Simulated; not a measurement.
Two G0W0 runs on TiPbO3 (P4mm).

```
Ti Pb O
1.0
     3.89920    0.00000    0.00000
     0.00000    3.89920    0.00000
     0.00000    0.00000    4.14990
Ti Pb O
1 1 3
Cartesian
  1.9496 1.9496 2.2335
  0.0000 0.0000 0.0000
  1.9496 1.9496 0.4689
  1.9496 0.0000 2.5522
  0.0000 1.9496 2.5522
```

The cell and positions come from the Crystallography Open Database and are kept as given unless a step says otherwise. Spin-orbit coupling is left out unless a run names it. PAW set soft_2, made with PBE.

The first (start LDA, 4×4×4 mesh, 499 empty bands, screening to 230 eV; 1 × NVIDIA H100 80GB HBM3 (shared by 6 runs) with 3 threads of AMD EPYC 7R13 (Zen 3), shared host) gave, on its mesh: starting gap 1.70 eV, G0W0 gap 3.39 eV, RPA ε∞ (mean) 7.15, 25 s.

Q: The second changes empty bands from 499 to 232 and screening cutoff (eV) from 230.0 to 138. What does it give?

It gave: starting gap 1.70 eV, G0W0 gap 3.28 eV, RPA ε∞ (mean) 7.17, 13 s. The G0W0 gap moves by −0.11 eV, +0.00 eV from the start and −0.11 eV from the correction. Σc changes by +0.27 eV at the valence top and +0.16 eV at the conduction bottom, and Σx − Vxc between them by +0.00 eV.

Limits: not at the basis limit; no spin-orbit coupling; coarse k mesh.

[Paths, hosts, dates, memory and timing lines, banners, echoed tables and standing remarks are left out of the program output.]

[Logs are printed without paths, hosts, clocks, repeated set-up lines and the standing remarks that a program may print on its own settings, such as how far it seeks lower states.]

[Runs of the session that timed out or met a known fault of the program may be left out.]

[Cells called generated may have been cut or substituted from an entry of the Crystallography Open Database or the Materials Project.]

[Hosts, paths, dates, database ids (printed as entryN), source tags and the programs' standing remarks are cut or masked in the printed files.]
